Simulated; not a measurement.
# Charge state 0 of O_i (8-fold void) in SiO2 (P3_221), part 2 of 2

One charge state (0) of a self-interstitial in SiO2 (P3_221), run in a cell of 72 host atoms with 1 O put in.

Plane-wave PAW DFT, PBEsol; relaxation and single points of a defect supercell.

So far. Step 2 (Relaxing the atoms, PBEsol): Among the atoms that came to bonding distance: Si39–O73 1.87 Å (from 2.48).

### Step 3. Single point on the relaxed structure

Level of this step: plane-wave PAW DFT, PBEsol; single point of a neutral defect supercell on the structure relaxed with PBEsol; PAW set soft_1.

The relaxed structure is kept and the sampling changed to a 2×2×2 shifted mesh. This run also reports how far each state near the gap is spread, and the spin density at the nuclei.

The sampling is now a 2×2×2 shifted mesh.

File q0_M2.point/input.yaml:

```yaml
crystal:
  checkpoint: "../q0_M2.relax.run"
  host: checkpoint
basis:
  ecutwfc: 420
  xc_grid: 2
hamiltonian:
  xc: pbesol
  pseudopotentials: { kind: paw, paw: { folder: soft_1 }, xc_functional: pbe }
kpoints:
  mp_grid: { grid: [2, 2, 2], shift: [0.5, 0.5, 0.5] }
magnetization:
  spin_polarized: true
  initial_magnetization: 2
  spin_locking: { lock_magnetization: hard }
scf:
  occupations: { method: fermi_dirac, width: 0.01 }
  max_iter: 80
output:
  forces: true
  eigenvalues: true
  charged_corrections:
    epsilon: [2.49, 2.49, 2.52]
    static_epsilon: [4.63, 4.63, 4.85]
    defect_position: [1.0, 0.173757, 0.416667]
  eigenstates: { localisation: true }
  populations: true
  efg: {}
  band_densities: [{ bands: [v1, v1] }, { bands: [c1, c1] }]
  write_density: true
  write_potential: true
  volumetric_format: npy
  elf: true
checkpoint:
  read: "../q0_M2.relax.run"
  write: "../q0_M2.point.run"
  compress: false
  write_wavefunctions: false
  write_every: 100000
```

On the command line:

```console
$ dft run input.yaml --threads 4 --pin off --max-ram 7536MiB --backend cpu --events-out ev --progress --plain --runs-dir out
```

Numbers of over 12 decimals in the logs are rounded to 6 here.

Output:

```text
[...]
crystal.checkpoint: the structure is that of <dir>, a `relax` run, at its step 14: its result, under pbesol at a charge of 0 e; 73 atoms read, 0 with a starting moment; crystal.structure_sha256 for this input is
[...]
Crystal: 73 atoms, lattice volume = 923.038 Å³
Basis set: ecut = 420 eV, 18049 PW (Γ), exchange–correlation on 144×144×150 points (8 copies of the dense FFT grid, shifted against one another)
Bands: 269, of which v1, the nominal top of the filled ones, is band 195 counted from 1 (194 counted from 0)
Symmetry: 1 space group operations
[...]
k-points: 4 of 8 (time reversal used)
[...]
Stability of the state it starts from, as read at its close in the collinear treatment: not read negative (Ritz values of 1 − χ₀K, real part plus size of imaginary part, from 0.97 to 1.4, by its mixing steps under no symmetry); [...]
Starting moments: Σ|m| = 2 μB on 73 of 73 sites; this step starts from the density that it was given
[...]
iter 1 solved again at ethr=4.29e-7 eV; its pass at ethr=3.10e-3 eV (dr2=1.67e-3 eV) is discarded
[...]
SCF iter   6: F=-42473.937294 eV  HF=-42473.937294 eV  |F-HF|=3.62e-8  |Δ(HF+E_count)|=   3.94e-8  Δρ=1.74e-6 (↑1.03e-6 ↓1.74e-6)  dr2=5.60e-8  dr2_m=3.15e-9  M=2.000 μB ∫|m|=2.110 μB  ethr=2.56e-11  ⟨swp⟩=12.2  Hψ=14752  notcnv=0
SCF 1 converged in 6 iterations: F = -42473.937294 eV  dr2 = 5.60e-8
[...]
SCF converged after 6 iterations
[...]
Magnetization: 2.0000 μB (196.0000 up, 194.0000 down)
Absolute magnetization: 2.1108 μB (∫|ρ↑−ρ↓|, with the PAW one-centre terms)
[...]
Per-site moments (μB) at R_I (Å): [(-0.000146601, 0.666441), (-2.2038837574833646e-5, 0.667389), (-9.997086301218248e-6, 0.664974), [... 70 left out ...]
Free energy (F): -42473.937294 eV
[...]
Internal energy: -42473.937294 eV  (E = F + TS)
E sigma→0 (E₀):  -42473.937294 eV
Fermi energy:    3.237413 (↑ 5.502692, ↓ 3.237413) eV
[...]
--- Forces (eV/Å), atoms counted from 1 ---
  atom   1  Si    -0.00342582    -0.00057800     0.00043011
  atom   2  Si    -0.00093590    -0.00298611     0.00039709
  [... 1 atom left out ...]
  atom   4  O     -0.00901603     0.00263099     0.00058961
  atom   5  O     -0.00050072    -0.00143839     0.00054560
  [... 1 atom left out ...]
  atom   7  O     -0.00424953     0.00051998     0.00377522
  [... 3 atoms left out ...]
  atom  11  Si     0.00198379    -0.00010964    -0.00179195
  [... 3 atoms left out ...]
  atom  15  O     -0.00059124    -0.00283888    -0.00267894
  [... 23 atoms left out ...]
  atom  39  Si    -0.00799543    -0.01910721    -0.01139344
  [... 5 atoms left out ...]
  atom  45  O      0.01533934     0.00729319     0.00825550
  [... 7 atoms left out ...]
  atom  53  O      0.00050970     0.00080837    -0.00070714
  [... 5 atoms left out ...]
  atom  59  O      0.00692951     0.00803816     0.00855809
  [... 13 atoms left out ...]
  atom  73  O      0.00337227    -0.01015847    -0.00617848
  max |Σ_I F_I| component: 2.10e-5 eV/Å
--- PAW observables at the nuclei: V_zz in 10²¹ V/m², potentials from the cell's mean, atoms counted from 1 ---
  [... 6 lines on atoms farther from the defect left out ...]
  atom   4  O  V_zz =    +9.159430   η = 0.1621   by run symmetry: allowed
            electrostatic potential = -618.582901 V   contact ρ = 2144.105315 e/Å³   contact ρ_s (e/Å³): all electrons +0.105810, valence +0.186449
  atom   5  O  V_zz =    +9.552030   η = 0.1847   by run symmetry: allowed
[...]
atom   7  O  V_zz =    +9.696848   η = 0.0676   by run symmetry: allowed
[...]
atom  11  Si V_zz =    +1.125118   η = 0.2819   by run symmetry: allowed
[...]
atom  15  O  V_zz =    +9.510002   η = 0.2227   by run symmetry: allowed
[...]
atom  39  Si V_zz =    -1.022058   η = 0.4523   by run symmetry: allowed
[...]
atom  45  O  V_zz =    +7.227169   η = 0.5607   by run symmetry: allowed
[...]
atom  53  O  V_zz =    +8.687285   η = 0.2298   by run symmetry: allowed
[...]
atom  59  O  V_zz =    +8.119567   η = 0.5536   by run symmetry: allowed
[...]
atom  73  O  V_zz =   -17.651650   η = 0.0502   by run symmetry: allowed
[...]
--- Band table (eV; the first three rows and the last of 8) ---
[...]
[... further k-points left out ...]
--- Löwdin populations: 73 sites ---
  site symbol       q [e]    m [muB]
     0     Si      2.3053    -0.0077
     1     Si      2.2962    -0.0001
  [... 1 atom left out ...]
     3      O      6.7180     0.0511
     4      O      6.7411     0.0001
  [... 1 atom left out ...]
     6      O      6.7373     0.0064
  [... 3 atoms left out ...]
    10     Si      2.2995    -0.0016
  [... 3 atoms left out ...]
    14      O      6.7356     0.0067
  [... 23 atoms left out ...]
    38     Si      2.3366    -0.0287
  [... 5 atoms left out ...]
    44      O      6.6676     0.1837
  [... 7 atoms left out ...]
    52      O      6.6965     0.1042
  [... 5 atoms left out ...]
    58      O      6.6658     0.2013
  [... 13 atoms left out ...]
    72      O      6.1897     1.4421
  spilling = 0.013632 (of n_electrons = 390.000000)
--- Band densities, each state counted as filled ---
  window                                       electrons  max residual (eV)  cut levels
  bands: [v1, v1]                    1.000000 + 1.000000             4.6e-4           0
  bands: [c1, c1]                    1.000000 + 1.000000             3.9e-4           0
```

The job ended after 2.8 min (4 threads of Arm Neoverse V2, shared host; peak memory 4.8 GiB).

Under PBEsol at a 2×2×2 shifted mesh the largest force component on this structure is 0.02 eV/Å.

From eigenstates.tsv, first k-point; energies on the run's zero. The participation number counts the atoms that a state is spread over, of 73; bands count from 0.

| spin | band | energy (eV) | occupation | participation | largest share on | share |
| --- | --- | --- | --- | --- | --- | --- |
| down | 188 | 2.217 | 1.00 | 43.1 | O17 | 0.05 |
| down | 189 | 2.253 | 1.00 | 37.8 | O17 | 0.05 |
| down | 190 | 2.286 | 1.00 | 38.5 | O22 | 0.06 |
| down | 191 | 2.321 | 1.00 | 21.9 | O58 | 0.12 |
| down | 192 | 2.366 | 1.00 | 9.9 | O58 | 0.25 |
| down | 193 | 2.594 | 1.00 | 4.6 | O73 | 0.42 |
| down | 194 | 3.873 | 0.00 | 2.2 | O73 | 0.65 |
| down | 195 | 4.044 | 0.00 | 2.2 | O73 | 0.66 |
| down | 196 | 8.940 | 0.00 | 68.6 | O33 | 0.02 |
| down | 197 | 9.586 | 0.00 | 50.8 | O31 | 0.03 |
| down | 198 | 9.653 | 0.00 | 50.2 | O67 | 0.04 |
| up | 190 | 2.216 | 1.00 | 39.2 | O54 | 0.05 |
| up | 191 | 2.238 | 1.00 | 31.3 | O45 | 0.08 |
| up | 192 | 2.258 | 1.00 | 40.1 | O73 | 0.05 |
| up | 193 | 2.297 | 1.00 | 41.7 | O22 | 0.05 |
| up | 194 | 2.335 | 1.00 | 22.5 | O60 | 0.11 |
| up | 195 | 2.497 | 1.00 | 8.2 | O58 | 0.27 |
| up | 196 | 8.928 | 0.00 | 68.8 | O33 | 0.02 |
| up | 197 | 9.579 | 0.00 | 51.3 | O31 | 0.03 |
| up | 198 | 9.635 | 0.00 | 51.0 | O67 | 0.04 |
| up | 199 | 9.797 | 0.00 | 64.2 | O13 | 0.03 |
| up | 200 | 10.223 | 0.00 | 61.7 | O18 | 0.03 |

Under PBEsol at the first k-point of a 2×2×2 shifted mesh, the highest filled state is spin down, spread over 5 of 73 atoms, and the lowest empty one, 1.28 eV above it, is spin down, spread over 2 of 73 atoms.

Löwdin populations of the atoms near the centre, and their excess over far atoms of the same element, which can also hold differences between inequivalent host sites (the log counts sites from 0):

| atom | distance from the centre (Å) | electrons | excess |
| --- | --- | --- | --- |
| O73 | 0.45 | 6.190 | -0.551 |
| O53 | 2.31 | 6.696 | -0.045 |
| Si39 | 2.32 | 2.337 | 0.040 |
| O7 | 2.40 | 6.737 | -0.004 |
| O15 | 2.42 | 6.736 | -0.006 |
| O4 | 2.43 | 6.718 | -0.023 |
| O59 | 2.47 | 6.666 | -0.075 |
| Si11 | 2.48 | 2.300 | 0.002 |

The largest moments in the atoms' spheres: O73 1.21, O59 0.16, O45 0.15, O53 0.09, O4 0.04, O58 0.01 μB.

Contact couplings A = (2/3) μ0 ge μB gN μN ρs / (2S h), for each element's most abundant magnetic isotope:

| atom | isotope | distance from the centre (Å) | contact spin density (e/Å³) | A (MHz) |
| --- | --- | --- | --- | --- |
| O59 | 17O | 2.47 | 0.606 | -27.2 |
| Si39 | 29Si | 2.32 | -0.246 | 16.2 |
| O73 | 17O | 0.45 | 0.304 | -13.6 |
| O53 | 17O | 2.31 | 0.214 | -9.6 |
| O4 | 17O | 2.43 | 0.106 | -4.8 |
| O45 | 17O | 2.54 | 0.0409 | -1.8 |
| O43 | 17O | 2.89 | -0.0358 | 1.6 |
| Si1 | 29Si | 2.88 | -0.0229 | 1.5 |
| Si10 | 29Si | 2.80 | -0.0217 | 1.4 |
| O61 | 17O | 4.70 | 0.0298 | -1.3 |

Spin density in the bc plane at fractional x = 1.000, through the centre, with atoms of Si and O within 0.45 Å of it.

Values in e/Å³, 13 rows by 16 columns, each cell a mean:
```
0.00 0.00 0.00 0.00 0.00 0.00 0.00 0.00 0.00 0.00 0.00 0.00 0.00 0.00 0.00 0.00
0.00 0.00 0.00 0.00 0.00 0.00 0.00 0.00 0.00 0.00 0.00 0.00 0.00 0.00 0.00 0.00
0.00 0.00 0.00 0.00 0.00 0.00 0.00 0.00 0.00 0.00 0.00 0.00 0.00 0.00 0.00 0.00
0.00 0.00 0.00 0.00 0.00 0.00 0.00 0.00 0.00 0.00 0.00 0.00 0.00 0.00 0.00 0.00
0.00 0.00 0.00 0.00 0.00 0.00 0.00 0.00 0.00 0.00 0.00 0.00 0.00 0.00 0.00 0.00
0.00 0.00 0.00 0.00 0.01 0.01 0.00 0.00 0.00 0.00 0.00 0.00 0.00 0.00 0.00 0.00
0.00 0.01 0.04 0.03 0.00 0.00 0.00 0.00 0.00 0.00 0.00 0.00 0.00 0.00 0.00 0.00
0.00 0.06 0.20 0.30 0.05 0.00 0.00 0.00 0.00 0.00 0.00 0.00 0.00 0.00 0.00 0.00
0.00 0.03 0.16 0.14 0.02 0.00 0.00 0.00 0.00 0.00 0.00 0.00 0.00 0.00 0.00 0.00
0.00 0.00 0.00 0.00 0.00 0.01 0.00 0.00 0.00 0.00 0.00 0.00 0.00 0.00 0.00 0.00
0.00 0.00 0.00 0.00 0.00 0.00 0.00 0.00 0.00 0.00 0.00 0.00 0.00 0.00 0.00 0.00
0.00 0.00 0.00 0.00 0.00 0.00 0.00 0.00 0.00 0.00 0.00 0.00 0.00 0.00 0.00 0.00
0.00 0.00 0.00 0.00 0.00 0.00 0.00 0.00 0.00 0.00 0.00 0.00 0.00 0.00 0.00 0.00
```
Columns run along b (9.9 Å), rows up along c (10.9 Å). Atoms in or near the plane, at fractional coordinates: Si at (0.24, 0.16), Si at (0.23, 0.67), Si at (0.74, 0.17), Si at (0.73, 0.67), O at (0.14, 0.40).

ELF in the bc plane at fractional x = 1.000, through the centre, with atoms of Si and O within 0.45 Å of it. It is the smooth field of the valence electrons, not physical close to the nuclei.

Values, 13 rows by 16 columns, each cell a mean:
```
0.01 0.01 0.01 0.04 0.26 0.37 0.21 0.02 0.00 0.00 0.01 0.02 0.16 0.28 0.15 0.01
0.01 0.00 0.01 0.03 0.21 0.32 0.18 0.02 0.00 0.00 0.01 0.03 0.19 0.31 0.17 0.01
0.01 0.10 0.15 0.16 0.65 0.83 0.70 0.15 0.01 0.09 0.14 0.14 0.62 0.82 0.70 0.15
0.02 0.19 0.35 0.21 0.50 0.65 0.46 0.09 0.02 0.15 0.31 0.20 0.51 0.68 0.50 0.10
0.01 0.09 0.22 0.19 0.31 0.40 0.22 0.03 0.02 0.11 0.24 0.20 0.29 0.37 0.18 0.03
0.02 0.13 0.23 0.18 0.61 0.82 0.72 0.17 0.02 0.18 0.30 0.21 0.64 0.81 0.69 0.15
0.01 0.15 0.37 0.27 0.26 0.57 0.42 0.05 0.01 0.01 0.03 0.07 0.44 0.64 0.44 0.06
0.04 0.58 0.88 0.81 0.26 0.03 0.02 0.01 0.01 0.01 0.00 0.01 0.04 0.07 0.03 0.01
0.02 0.26 0.55 0.42 0.20 0.49 0.40 0.06 0.01 0.02 0.04 0.07 0.47 0.69 0.50 0.07
0.01 0.09 0.19 0.17 0.55 0.81 0.75 0.21 0.02 0.20 0.33 0.21 0.61 0.80 0.67 0.16
0.01 0.08 0.22 0.20 0.30 0.42 0.26 0.05 0.01 0.10 0.23 0.19 0.27 0.35 0.16 0.02
0.02 0.16 0.29 0.20 0.51 0.64 0.44 0.09 0.02 0.15 0.31 0.20 0.55 0.73 0.58 0.14
0.01 0.07 0.12 0.18 0.69 0.84 0.73 0.16 0.01 0.07 0.12 0.13 0.61 0.83 0.72 0.17
```
Columns run along b (9.9 Å), rows up along c (10.9 Å). Atoms in or near the plane, at fractional coordinates: Si at (0.24, 0.16), Si at (0.23, 0.67), Si at (0.74, 0.17), Si at (0.73, 0.67), O at (0.14, 0.40).

Valence density in the bc plane at fractional x = 1.000, through the centre, with atoms of Si and O within 0.45 Å of it. It is the smooth field of the valence electrons, not physical close to the nuclei.

Ten steps, logarithmic in the rise over the least value, from '_' (0.0 e/Å³) to '@' (2.8 e/Å³), each cell a mean:
```
____________..--======--..______________..::------::..__
______________....::....____________________......______
______________..::::::..__________________....::....____
__________..::--==++==--..____________....--==++==--..__
____....::::--++##%%##++::..____....::::--++######++::..
__..::--====++**%%%%##++--..__..::----==++**%%%%##++--..
__..--==++++++**####**==::____..::==++++++**####**==::__
__..--==++==--==++++==::..____..::==++==--==++++==::..__
__..::==++====++****++--..____..--==++++==++++++==--..__
__..::--====++**####**++::..__..::====++++**####**==::__
____..::----==++##%%##++--..____..::----==**##%%##++::..
____..::------==++**++==::________......::==******==::__
__..--++****++--------::..______________..::------::..__
__::==##@@@@##==::....______________________......______
__::==##@@@@##==::......__________________..::::::..____
__..--++####++==--==--::..____________..::--==++==--..__
____..----==--==++****==::..____....::::--++**##**==::__
____..::--====++##%%##++--..__..::--====++**##%%##++::..
__..::--==++++++####**==::..__..::==++++++++****++==::__
__..::==++======++++==--..____..::==++==--==++++==::..__
__..::==++======++++==--..____..::==++====++****++--..__
__..::--====++**####**==::____..::--====++**##%%##++--..
__....::----==**%%@@%%++--..____..::----==**%%@@%%**--..
______....::--++##%%##++::..______......::==**##**==::..
```
Columns run along b (9.9 Å), rows up along c (10.9 Å). Atoms in or near the plane, at fractional coordinates: Si at (0.24, 0.16), Si at (0.23, 0.67), Si at (0.74, 0.17), Si at (0.73, 0.67), O at (0.14, 0.40).

### Step 4. Summary of results

```json
{
  "charge": "0",
  "total moment": "2.00 μB, locked in the input",
  "energy over the lowest state of this charge, uncorrected": "1.20 eV",
  "energy gained in the first finished relaxation of this state as set up": "3.53 eV, from the start as set up",
  "largest displacement from the places given at the start": "0.46 Å",
  "neighbours of O73": "Si 1.87, O 2.15, O 2.23, O 2.37, O 2.51, O 2.52 Å",
  "highest filled state at the first k-point": "spin down, spread over 5 of 73 atoms",
  "lowest empty state at the first k-point": "1.28 eV above it, spin down, spread over 2 of 73 atoms",
  "largest moment in an atom's sphere": "1.21 μB on O73",
  "largest contact hyperfine coupling": "-27 MHz (17O, O59)"
}
```

In words: At charge 0 the cell relaxes by 3.53 eV from its start (a figure that depends in part on that start) in its first finished relaxation; after the last one (PBEsol) atoms stand up to 0.46 Å from the places given at the start; at the first k-point the highest filled state is spread over 5 of 73 atoms and the lowest empty one lies 1.28 eV above it. Another run of this charge, with another spin or start, lies 1.20 eV lower under PBEsol at a 2×2×2 shifted mesh, so this is not the ground state. The energy fell by 3.528 eV from the randomly displaced start; against the sites as typed, O73 ends farthest off, by 0.46 Å, once the mean shift is taken out. Keep in mind: PBEsol makes the gap too small and tends to spread out bound carriers.

[Logs are printed without paths, hosts, clocks, repeated set-up lines and the standing remarks that a program may print on its own settings, such as how far it seeks lower states.]

[Hosts, paths, dates, database ids (printed as entryN), source tags and the programs' standing remarks are cut or masked in the printed files.]

[A defect's name tells the site on which it was built; relaxed atoms can leave that site.]

[For some hosts the program warned that the k-mesh of the response run may be too coarse for force constants and the static dielectric constant; such warnings are not shown here.]
